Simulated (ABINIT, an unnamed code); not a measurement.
# A GW chain in ABINIT: RbBr (Fm-3m), part 3 of 3

Wanted: ground state, empty states, screening and self-energy for RbBr (Fm-3m).

ABINIT 10.8.3.22 (patched build); PBE and many-body steps on it, plane waves. Known limits of the many-body steps: not at the basis limit; no spin-orbit coupling.

So far. Step 4 (Empty states on the mesh, 4×4×4 mesh, 51 bands): On this mesh the gap is 4.364 eV. Step 5 (Screening, 4×4×4 mesh, 47 bands, screening to 98 eV): Local fields lower ε∞ by 17 %.

The database entry behind the starting cell differs from later determinations by our own check (about 0.5 % short), so it need not match the best structure at ambient conditions.

## (6) Self-energy, 4×4×4 mesh, 47 bands, screening to 98 eV

The self-energy is evaluated for the states that the input lists, and the levels follow from it, in one-shot runs by the linearised quasiparticle equation.

This step: G0W0 on PBE, plane waves, norm-conserving pseudopotentials.

run.abi reads:

```
acell 3*1.0 Angstrom
rprim 
  0.000000000000 3.427000000000 3.427000000000
  3.427000000000 0.000000000000 3.427000000000
  3.427000000000 3.427000000000 -0.000000000000
ntypat 2
znucl 37 35
natom 2
typat 1 2
xred 
  0.000000000000 0.000000000000 0.000000000000
  0.500000000000 0.500000000000 0.500000000000
pp_dirpath "pseudos"
pseudos "Rb.upf, Br.upf"
ecut 19
ngkpt 4 4 4
nshiftk 1
shiftk 0 0 0
kptopt 1
chksymbreak 0
istwfk *1
occopt 1
irdwfk 1
optdriver 4
nband 47
gwcalctyp 0
ecutsigx 19
symsigma 1
nkptgw 1
kptgw 
  0.0000000000 0.0000000000 0.0000000000
bdgw 
  6 12
ecuteps 3.6
irdscr 1
ppmodel 1
indata_prefix "in"
outdata_prefix "out"
tmpdata_prefix "tmp"
```

Launch:

```
abinit run.abi > log
```

Numbers of over 12 decimals in the logs are rounded to 6 here.

The program printed:

```text
.Version 10.8.3.22 of ABINIT. v10.8.2 released Aug 2026.

 Symmetries : space group Fm -3 m (#225); Bravais cF (face-center cubic)
[... echo of the input left out ...]
== DATASET  1 ==================================================================
-   mpi_nproc: 1, omp_nthreads: -1 (-1 if OMP is not activated)

--- !DatasetInfo
iteration_state: {dtset: 1, }
dimensions: {natom: 2, nkpt: 8, mband: 47, nsppol: 1, nspinor: 1, nspden: 1, mpw: 2180, }
cutoff_energies: {ecut:  19.0, pawecutdg:  -1.0, }
electrons: {nelect:   1.60000000E+01, charge:   0.00000000E+00, occopt:   1.00000000E+00, tsmear:   1.00000000E-02, }

 SIGMA: Calculation of the GW corrections

 Based on a program developped by R.W. Godby, V. Olevano, G. Onida, and L. Reining.
 Incorporated in ABINIT by V. Olevano, G.-M. Rignanese, and M. Torrent.
.Using double precision arithmetic ; gwpc =  8

[... cell and pseudopotentials left out ...]
--------------------------------------------------------------------------------

 ==== K-mesh for the wavefunctions ====
 Number of points in the irreducible wedge :     8
[... list of points left out ...]
 Together with 48 symmetry operations and time-reversal symmetry
 yields    64 points in the full Brillouin Zone.

 ==== Q-mesh for screening function ====
 Number of points in the irreducible wedge :     8
[... list of points left out ...]
 Together with 48 symmetry operations and time-reversal symmetry
 yields    64 points in the full Brillouin Zone.

 vcoul_init : cutoff-mode = AUXILIARY_FUNCTION
 q-points for optical limit:   1
     1)      0.000010    0.000020    0.000030
 setmesh: FFT mesh size selected  =    36x   36x   36
          total number of points  =        46656

 Number of electrons calculated from density =   16.0000; Expected =   16.0000
 average of density, n =  0.029454
 r_s =    2.0087
 omega_plasma =   16.5551 [eV]

 === KS Band Gaps ===
  >>>> For spin  1
   Minimum direct gap =   4.3636 [eV], located at k-point      :   0.0000  0.0000  0.0000
   Fundamental gap    =   4.3636 [eV], Top of valence bands at :   0.0000  0.0000  0.0000
                                       Bottom of conduction at :   0.0000  0.0000  0.0000
 SIGMA fundamental parameters:
 PLASMON POLE MODEL  1
 number of plane-waves for SigmaX                 2109
 number of plane-waves for SigmaC and W            169
 number of plane-waves for wavefunctions          2109
 number of bands                                    47
 number of independent spin polarizations            1
 number of spinorial components                      1
 number of k-points in IBZ                           8
 number of q-points in IBZ                           8
 number of symmetry operations                      48
 number of k-points in BZ                           64
 number of q-points in BZ                           64
 number of frequencies for dSigma/dE                 9
 frequency step for dSigma/dE [eV]                0.25
 number of omega for Sigma on real axis              0
 max omega for Sigma on real axis  [eV]           0.00
 zcut for avoiding poles [eV]                     0.10

 EPSILON^-1 parameters (SCR file):
 dimension of the eps^-1 matrix on file            169
 dimension of the eps^-1 matrix used               169
 number of plane-waves for wavefunctions          2109
 number of bands                                    47
 number of q-points in IBZ                           8
 number of frequencies                               2
 number of real frequencies                          1
 number of imag frequencies                          1

 matrix elements of self-energy operator (all in [eV])

 Perturbative Calculation

--- !SelfEnergy_ee
iteration_state: {dtset: 1, }
kpoint     : [   0.000,    0.000,    0.000, ]
spin       : 1
KS_gap     :    4.364
QP_gap     :    6.507
Delta_QP_KS:    2.143
data: !SigmaeeData |
     Band     E0 <VxcDFT>   SigX SigC(E0)      Z dSigC/dE  Sig(E)    E-E0       E
        6  -1.042 -12.668 -16.491   2.185   0.819  -0.221 -14.010  -1.342  -2.383
        7  -1.042 -12.668 -16.491   2.185   0.819  -0.221 -14.010  -1.342  -2.383
        8  -1.042 -12.668 -16.491   2.185   0.819  -0.221 -14.010  -1.342  -2.383
        9   3.322  -6.375  -2.894  -2.561   0.871  -0.148  -5.573   0.801   4.123
       10   6.243  -7.381  -3.248  -2.528   0.867  -0.153  -5.989   1.391   7.635
       11   6.243  -7.381  -3.248  -2.528   0.867  -0.153  -5.989   1.391   7.635
       12   6.243  -7.381  -3.248  -2.528   0.867  -0.153  -5.989   1.391   7.635

== END DATASET(S) ==============================================================
================================================================================

 -outvars: echo values of variables after computation  --------
           etotal      0.0000000000E+00
            nband          47
             nkpt           8
          spgroup         225
 [... the other variables as echoed above ...]

 Calculation completed.
```

Numbers from this step:

| Item | Value |
| --- | --- |
| G0W0 gap on the points computed | 6.506 eV |
| starting gap on the mesh | 4.364 eV |
| k of the valence top | 0, 0, 0 |
| k of the conduction bottom | 0, 0, 0 |
| Z at the valence top | 0.819 |
| Z at the conduction bottom | 0.871 |
| least direct G0W0 gap on the computed points | 6.506 eV |

The gap on the mesh goes from 4.36 eV to 6.51 eV, a correction of +2.14 eV.

Limits: finite bands, cutoff and mesh; no spin-orbit coupling. v1 is the top filled band, c1 the lowest empty one. The levels before and after the correction (eV, zero at the valence-band top of each column):

```csv
,conduction bottom,valence top
Kohn-Sham,4.36,0.00
G0W0,6.51,0.00
```

```csv
,level,energy (eV)
Kohn-Sham,Γ v3-v1,0.000
Kohn-Sham,Γ c1,4.364
Kohn-Sham,Γ c2-c4,7.285
G0W0,Γ v3-v1,0.000
G0W0,Γ c1,6.506
G0W0,Γ c2-c4,10.018
```

## (8) Summary of results

```
PBE gap              : 4.36 eV, direct
G0W0 gap on the mesh : 6.51 eV
GW settings          : 4×4×4 mesh, 47 bands, screening to 98 eV, Godby-Needs plasmon pole
known limits         : not at the basis limit; no spin-orbit coupling
```

In words: G0W0 moves the gap on the mesh from 4.36 eV to 6.51 eV (+2.14 eV), with Z of 0.82 and 0.87 at the edges. Local fields lower the RPA ε∞ on this mesh from 2.83 to 2.36. Only 1 of the mesh's irreducible points was corrected, so a valley elsewhere could overtake. Bands and cutoff are finite, so the gap is not at the basis limit. The miss can reach some tenths of an eV and take either sign; the mesh is an error of its own. In the G0W0 run levels were corrected at 1 k point alone, so a gap called «on the mesh» is the least over those, and an edge elsewhere would be missed. The many-body steps are scalar-relativistic: spin-orbit coupling is not in them.

[Paths, hosts, dates, memory and timing lines, banners, echoed tables and standing remarks are left out of the program output.]

[Logs are printed without paths, hosts, clocks, repeated set-up lines and the standing remarks that a program may print on its own settings, such as how far it seeks lower states.]

[Runs of the session that timed out or met a known fault of the program may be left out.]

[Hosts, paths, dates, database ids (printed as entryN), source tags and the programs' standing remarks are cut or masked in the printed files.]

[G0W0 gaps are taken among the corrected bands and points alone; a level outside them can change the order at an edge.]

[Where the unnamed code stands beside ABINIT at settings called matched, ABINIT's density can come from a denser mesh and the files from another edition; pairs whose starting gaps differed by over 0.03 eV were left out, so agreement reads better than it is.]
